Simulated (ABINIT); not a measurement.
## Ca2Pb (Fm-3m): a self-consistent loop beyond G0W0, cycle by cycle

Aim: iterate the self-energy on Ca2Pb (Fm-3m) and follow the gap from cycle to cycle.

Main program and level: ABINIT 10.8.3; LDA and many-body steps on it, plane waves.

Report form: the programs' logs are mostly left out.

### 1. Starting point

It takes space group Fm-3m (No. 225, cubic). Conventional cell: a = 7.603 Å, b = 7.603 Å, c = 7.603 Å, α = 90.00°, β = 90.00°, γ = 90.00°. Ca has 4 Pb at 3.29 Å nearest. Nearest to Pb lie 8 Ca at 3.29 Å. Farther neighbours are not listed.

The cell and positions are those that the Materials Project relaxed with its own functionals (PBE, PBE+U or r2SCAN), kept fixed. Spin-orbit coupling is left out unless a step names it.

### 2. Empty states on the mesh, 2×2×2 mesh, 97 bands

This step: ABINIT 10.8.3; DFT, LDA, plane waves, norm-conserving pseudopotentials.

The sums over transitions need many empty states on a uniform mesh; this step solves for them.

File run.abi:

```
acell 3*1.0 Angstrom
rprim 
  0.000000000000 3.801573480000 3.801573480000
  3.801573480000 0.000000000000 3.801573480000
  3.801573480000 3.801573480000 0.000000000000
ntypat 2
znucl 20 82
natom 3
typat 1 1 2
xred 
  0.750000000000 0.750000000000 0.750000000000
  0.250000000000 0.250000000000 0.250000000000
  0.000000000000 0.000000000000 0.000000000000
pp_dirpath "pseudos"
pseudos "Ca.upf, Pb.upf"
ecut 30
ngkpt 2 2 2
nshiftk 1
shiftk 0 0 0
kptopt 1
chksymbreak 0
iscf -2
irdden 1
istwfk *1
nband 97
nbdbuf 8
tolwfr 1e-09
nstep 60
prtvol 0
indata_prefix "in"
outdata_prefix "out"
tmpdata_prefix "tmp"
```

Run with:

```bash
$ OMP_NUM_THREADS=1 mpirun -n 4 abinit run.abi > log
```

Wall time 37 s (4 MPI ranks of Arm Neoverse N1, shared host); peak memory 0.32 GiB; 2.5 min of CPU time.

This step gave:

```yaml
gap: 0.6721 eV
k_of_the_valence_top: 0.5, 0, 0
k_of_the_conduction_bottom: 0.5, 0.5, 0
least_direct_gap: 0.7222 eV
k_points_computed: 3
lowest_point_of_the_top_converged_band_above_the_valence_top: 36.33 eV
```

On this mesh the gap is 0.672 eV.

The density comes from a self-consistent run that is not shown.

### 3. Screening, 2×2×2 mesh, 89 bands, screening to 106.1 eV

The RPA dielectric matrix is built and inverted for each q.

This step: RPA screening on LDA, plane waves, norm-conserving pseudopotentials.

run.abi, as its differences from that of step 2:

```diff
@@ -21,10 +21,11 @@
 chksymbreak 0
-iscf -2
-irdden 1
 istwfk *1
-nband 97
-nbdbuf 8
-tolwfr 1e-09
-nstep 60
-prtvol 0
+occopt 1
+irdwfk 1
+optdriver 3
+nband 89
+ecuteps 3.9
+inclvkb 2
+awtr 1
+symchi 1
 indata_prefix "in"
```

Elapsed: 14 s, on 4 MPI ranks; peak memory 0.77 GiB.

Numbers from this step:

```
ε∞ with local fields, on this mesh, along the program's q direction : 59.62
the same without local fields                                       : 77.61
plasma frequency                                                    : 20.66 eV
plane waves in the screening matrix                                 : 283
```

Local fields lower ε∞ by 23 %. On a Γ-centred mesh this coarse the value itself is usually too large, while a short band sum pulls it down.

### 4. G0W0

The self-energy is evaluated for the states that the input lists, and the levels follow from it, in one-shot runs by the linearised quasiparticle equation.

This step: G0W0 on LDA, plane waves, norm-conserving pseudopotentials.

run.abi, as its differences from that of step 3:

```diff
@@ -24,8 +24,19 @@
 irdwfk 1
-optdriver 3
+optdriver 4
 nband 89
+gwcalctyp 0
+ecutsigx 30
+symsigma 1
+nkptgw 3
+kptgw 
+  0.5000000000 0.0000000000 0.0000000000
+  0.5000000000 0.5000000000 0.0000000000
+  0.0000000000 0.0000000000 0.0000000000
+bdgw 
+  16 20
+  16 19
+  15 20
 ecuteps 3.9
-inclvkb 2
-awtr 1
-symchi 1
+irdscr 1
+ppmodel 1
 indata_prefix "in"
```

It took 15 s on 4 MPI ranks; peak memory 0.85 GiB.

This step gave:

* G0W0 gap on the points computed: 1.21 eV
* starting gap on the mesh: 0.6721 eV
* k of the valence top: 0.5, 0, 0
* k of the conduction bottom: 0.5, 0.5, 0
* Z at the valence top: 0.78
* Z at the conduction bottom: 0.786
* least direct G0W0 gap on the computed points: 1.469 eV

The gap on the mesh goes from 0.67 eV to 1.21 eV, a correction of +0.54 eV.

### 5. evGW0, cycle 1

This step: evGW0 on LDA, plane waves, norm-conserving pseudopotentials.

run.abi, as its differences from that of step 4:

```diff
@@ -26,3 +26,3 @@
 nband 89
-gwcalctyp 0
+gwcalctyp 10
 ecutsigx 30
@@ -31,9 +31,9 @@
 kptgw 
+  0.0000000000 0.0000000000 0.0000000000
   0.5000000000 0.0000000000 0.0000000000
   0.5000000000 0.5000000000 0.0000000000
-  0.0000000000 0.0000000000 0.0000000000
 bdgw 
-  16 20
-  16 19
-  15 20
+  14 26
+  14 26
+  14 26
 ecuteps 3.9
```

It took 32 s on 4 MPI ranks; peak memory 1.1 GiB.

Numbers from this step:

```yaml
quasiparticle_gap_on_the_points_computed: 1.357 eV
gap_of_the_density_functional_on_the_mesh: 0.6721 eV
k_of_the_valence_top: 0.5, 0, 0
k_of_the_conduction_bottom: 0.5, 0.5, 0
z_at_the_valence_top: 0.78
z_at_the_conduction_bottom: 0.786
least_direct_quasiparticle_gap_on_the_computed_points: 1.564 eV
```

Against G0W0 in ABINIT (2×2×2 mesh, 89 bands, screening to 106.1 eV, Godby-Needs plasmon pole), the gap moves by +0.147 eV. This first cycle still uses the starting levels; it takes the full correction, at all points of the mesh, and its linearised value is 1.210 eV.

### 6. evGW0, cycle 2

The corrected levels of the last cycle go back in.

run.abi, as its differences from that of step 5:

```diff
@@ -41,2 +41,3 @@
 ppmodel 1
+irdqps 1
 indata_prefix "in"
```

The job ended after 32 s (4 MPI ranks; peak memory 1.1 GiB; 2.1 min of CPU time).

Numbers from this step:

```yaml
quasiparticle_gap_on_the_points_computed: 1.296 eV
gap_of_the_density_functional_on_the_mesh: 0.6721 eV
k_of_the_valence_top: 0.5, 0, 0
k_of_the_conduction_bottom: 0.5, 0.5, 0
least_direct_quasiparticle_gap_on_the_computed_points: 1.476 eV
```

Against the cycle before, the gap moves by −0.061 eV.

### 7. evGW0, cycle 3

run.abi is that of step 6.

Elapsed: 32 s, on 4 MPI ranks; peak memory 1.1 GiB; 2.1 min of CPU time.

This step gave:

* quasiparticle gap on the points computed: 1.300 eV
* gap of the density functional on the mesh: 0.6721 eV
* k of the valence top: 0.5, 0, 0
* k of the conduction bottom: 0.5, 0.5, 0
* least direct quasiparticle gap on the computed points: 1.492 eV

Against the cycle before, the gap moves by +0.004 eV.

### 8. Screening, 2×2×2 mesh, 89 bands, screening to 106.1 eV

This step: RPA screening on LDA, plane waves, norm-conserving pseudopotentials.

run.abi, as its differences from that of step 7:

```diff
@@ -24,20 +24,13 @@
 irdwfk 1
-optdriver 4
+optdriver 3
 nband 89
+ecuteps 3.9
+inclvkb 2
+awtr 1
+symchi 1
 gwcalctyp 10
-ecutsigx 30
-symsigma 1
-nkptgw 3
-kptgw 
-  0.0000000000 0.0000000000 0.0000000000
-  0.5000000000 0.0000000000 0.0000000000
-  0.5000000000 0.5000000000 0.0000000000
-bdgw 
-  14 26
-  14 26
-  14 26
-ecuteps 3.9
-irdscr 1
-ppmodel 1
-irdqps 1
+mbpt_sciss 0.683 eV
+nqptdm 1
+qptdm 
+  0 0 0
 indata_prefix "in"
```

Run time: 9.3 s. Hardware: 4 MPI ranks; peak memory 0.76 GiB; 37 s of CPU time.

Numbers from this step:

| Item | Value |
| --- | --- |
| ε∞ with local fields, on this mesh, along the program's q direction | 40.10 |
| the same without local fields | 48.60 |
| plasma frequency | 20.66 eV |
| plane waves in the screening matrix | 283 |

This screening uses the functional's bands under a rigid shift, the mean opening of the cycle before.

### 9. Screening, 2×2×2 mesh, 89 bands, screening to 106.1 eV

This step: RPA screening on LDA from quasiparticle energies, plane waves, norm-conserving pseudopotentials.

run.abi, as its differences from that of step 8:

```diff
@@ -30,7 +30,8 @@
 symchi 1
+irdqps 1
 gwcalctyp 10
-mbpt_sciss 0.683 eV
-nqptdm 1
+nqptdm 2
 qptdm 
-  0 0 0
+  0.5000000000 0.0000000000 0.0000000000
+  0.5000000000 0.5000000000 0.0000000000
 indata_prefix "in"
```

File mrgscr.stdin:

```
2
merged
q0_SCR
out_SCR
1
```

Run with:

```bash
$ OMP_NUM_THREADS=1 mpirun -n 4 abinit run.abi > log; mrgscr < mrgscr.stdin
```

Run time: 7.9 s. Hardware: 4 MPI ranks; peak memory 0.69 GiB; 31 s of CPU time.

This step gave:

```yaml
plasma_frequency: 20.66 eV
plane_waves_in_the_screening_matrix: 283
```

This screening reads the quasiparticle levels of the cycle before.

### 10. evGW, cycle 1

This step: evGW on LDA, plane waves, norm-conserving pseudopotentials.

run.abi, as its differences from that of step 9:

```diff
@@ -24,14 +24,20 @@
 irdwfk 1
-optdriver 3
+optdriver 4
 nband 89
-ecuteps 3.9
-inclvkb 2
-awtr 1
-symchi 1
-irdqps 1
 gwcalctyp 10
-nqptdm 2
-qptdm 
+ecutsigx 30
+symsigma 1
+nkptgw 3
+kptgw 
+  0.0000000000 0.0000000000 0.0000000000
   0.5000000000 0.0000000000 0.0000000000
   0.5000000000 0.5000000000 0.0000000000
+bdgw 
+  14 26
+  14 26
+  14 26
+ecuteps 3.9
+irdscr 1
+ppmodel 1
+irdqps 1
 indata_prefix "in"
```

Run with:

```bash
$ OMP_NUM_THREADS=1 mpirun -n 4 abinit run.abi > log
```

It took 32 s on 4 MPI ranks; peak memory 1.1 GiB.

Numbers from this step:

* quasiparticle gap on the points computed: 1.395 eV
* gap of the density functional on the mesh: 0.6721 eV
* k of the valence top: 0.5, 0, 0
* k of the conduction bottom: 0.5, 0.5, 0
* least direct quasiparticle gap on the computed points: 1.563 eV

Against G0W0 in ABINIT (2×2×2 mesh, 89 bands, screening to 106.1 eV, Godby-Needs plasmon pole), the gap moves by +0.185 eV.

### 11. Screening, 2×2×2 mesh, 89 bands, screening to 106.1 eV

This step: RPA screening on LDA, plane waves, norm-conserving pseudopotentials.

run.abi, as its differences from that of step 10:

```diff
@@ -24,20 +24,13 @@
 irdwfk 1
-optdriver 4
+optdriver 3
 nband 89
+ecuteps 3.9
+inclvkb 2
+awtr 1
+symchi 1
 gwcalctyp 10
-ecutsigx 30
-symsigma 1
-nkptgw 3
-kptgw 
-  0.0000000000 0.0000000000 0.0000000000
-  0.5000000000 0.0000000000 0.0000000000
-  0.5000000000 0.5000000000 0.0000000000
-bdgw 
-  14 26
-  14 26
-  14 26
-ecuteps 3.9
-irdscr 1
-ppmodel 1
-irdqps 1
+mbpt_sciss 0.781 eV
+nqptdm 1
+qptdm 
+  0 0 0
 indata_prefix "in"
```

Run time: 9.3 s. Hardware: 4 MPI ranks; peak memory 0.76 GiB.

Numbers from this step:

| Item | Value |
| --- | --- |
| ε∞ with local fields, on this mesh, along the program's q direction | 38.40 |
| the same without local fields | 46.26 |
| plasma frequency | 20.66 eV |
| plane waves in the screening matrix | 283 |

This screening uses the functional's bands under a rigid shift, the mean opening of the cycle before.

### 12. Screening, 2×2×2 mesh, 89 bands, screening to 106.1 eV

This step: RPA screening on LDA from quasiparticle energies, plane waves, norm-conserving pseudopotentials.

run.abi, as its differences from that of step 11:

```diff
@@ -30,7 +30,8 @@
 symchi 1
+irdqps 1
 gwcalctyp 10
-mbpt_sciss 0.781 eV
-nqptdm 1
+nqptdm 2
 qptdm 
-  0 0 0
+  0.5000000000 0.0000000000 0.0000000000
+  0.5000000000 0.5000000000 0.0000000000
 indata_prefix "in"
```

mrgscr.stdin is that of step 9.

Run with:

```bash
$ OMP_NUM_THREADS=1 mpirun -n 4 abinit run.abi > log; mrgscr < mrgscr.stdin
```

The job ended after 7.8 s (4 MPI ranks; peak memory 0.69 GiB).

Numbers from this step:

```
plasma frequency                    : 20.66 eV
plane waves in the screening matrix : 283
```

This screening reads the quasiparticle levels of the cycle before.

### 13. evGW, cycle 2

This step: evGW on LDA, plane waves, norm-conserving pseudopotentials.

run.abi, as its differences from that of step 12:

```diff
@@ -24,14 +24,20 @@
 irdwfk 1
-optdriver 3
+optdriver 4
 nband 89
-ecuteps 3.9
-inclvkb 2
-awtr 1
-symchi 1
-irdqps 1
 gwcalctyp 10
-nqptdm 2
-qptdm 
+ecutsigx 30
+symsigma 1
+nkptgw 3
+kptgw 
+  0.0000000000 0.0000000000 0.0000000000
   0.5000000000 0.0000000000 0.0000000000
   0.5000000000 0.5000000000 0.0000000000
+bdgw 
+  14 26
+  14 26
+  14 26
+ecuteps 3.9
+irdscr 1
+ppmodel 1
+irdqps 1
 indata_prefix "in"
```

Run with:

```bash
$ OMP_NUM_THREADS=1 mpirun -n 4 abinit run.abi > log
```

The job ended after 32 s (4 MPI ranks; peak memory 1.1 GiB; 2.1 min of CPU time).

Numbers from this step:

| Property | Result |
| --- | --- |
| quasiparticle gap on the points computed | 1.398 eV |
| gap of the density functional on the mesh | 0.6721 eV |
| k of the valence top | 0.5, 0, 0 |
| k of the conduction bottom | 0.5, 0.5, 0 |
| least direct quasiparticle gap on the computed points | 1.561 eV |

Against the cycle before, the gap moves by +0.003 eV.

### 14. Side by side

Times are wall times on 4 MPI ranks of Arm Neoverse N1, shared host, good to a factor of about two. A run's time includes the screening step that it read.

```csv
run,mesh,bands,screening cutoff (eV),DFT gap (eV),gap on the mesh (eV),direct (eV),ε∞ used,time
G0W0,2×2×2,89,106.1,0.672,1.210,1.469,59.62,28 s
"evGW0, cycle 1",2×2×2,89,106.1,0.672,1.357,1.564,59.62,46 s
"evGW0, cycle 2",2×2×2,89,106.1,0.672,1.296,1.476,59.62,46 s
"evGW0, cycle 3",2×2×2,89,106.1,0.672,1.300,1.492,59.62,46 s
"evGW, cycle 1",2×2×2,89,106.1,0.672,1.395,1.563,40.10,49 s
"evGW, cycle 2",2×2×2,89,106.1,0.672,1.398,1.561,38.40,49 s
```

### 15. Results

| Item | Value |
| --- | --- |
| G0W0 | 1.210 eV |
| evGW0, cycle 1 | 1.357 eV |
| evGW0, cycle 2 | 1.296 eV |
| evGW0, cycle 3 | 1.300 eV |
| evGW, cycle 1 | 1.395 eV |
| evGW, cycle 2 | 1.398 eV |
| known limits | not at the basis limit; exchange with frozen shells missing; mesh may overstate the screening; no spin-orbit coupling; coarse k mesh |

What this shows: Only the bands that the input lists are updated; the others, empty or deep, keep the functional's energies or take a rigid shift. The evGW loop starts from the last levels of evGW0, so its cycles and time come on top of those. evGW0 ends at 1.30 eV, +0.09 eV from G0W0, after 3 cycles that took 96 s beside the first screening; the last moved the gap by 0.004 eV. evGW ends at 1.40 eV, +0.19 eV from G0W0, after 2 cycles that took 98 s beside the first screening; the last moved the gap by 0.003 eV. The first cycle of evGW0 takes the full correction, without the factor Z, so it overshoots the one-shot value. Bands and cutoff are finite, so the gap is not at the basis limit. The miss can reach some tenths of an eV and take either sign; the mesh is an error of its own. The 2×2×2 mesh is coarse for this cell, which bears on the long-range parts of exchange and screening. Where an edge is built on 6p states of lead, bismuth or thallium, scalar-relativistic gaps usually stand too wide, by a few tenths to over one eV. The norm-conserving file of at least one element keeps a d shell over frozen s and p shells of the same row. Exchange with those shells is missing from the self-energy, an error of 0.3 to 0.9 eV in cases checked, whose sign depends on which edge lies on those atoms. The RPA ε∞ on this mesh reaches over 25; with a narrow direct gap a coarse mesh can overstate it, and the correction is then too small. In the updated screening the q = 0 part is built from Kohn-Sham bands under a rigid shift, the other q from the quasiparticle levels. The many-body steps are scalar-relativistic: spin-orbit coupling is not in them.

[Paths, hosts, dates, memory and timing lines, banners, echoed tables and standing remarks are left out of the program output.]

[Logs are printed without paths, hosts, clocks, repeated set-up lines and the standing remarks that a program may print on its own settings, such as how far it seeks lower states.]

[Runs of the session that timed out or met a known fault of the program may be left out.]

[Hosts, paths, dates, database ids (printed as entryN), source tags and the programs' standing remarks are cut or masked in the printed files.]

[G0W0 gaps are taken among the corrected bands and points alone; a level outside them can change the order at an edge.]

[Where the unnamed code stands beside ABINIT at settings called matched, ABINIT's density can come from a denser mesh and the files from another edition; pairs whose starting gaps differed by over 0.03 eV were left out, so agreement reads better than it is.]
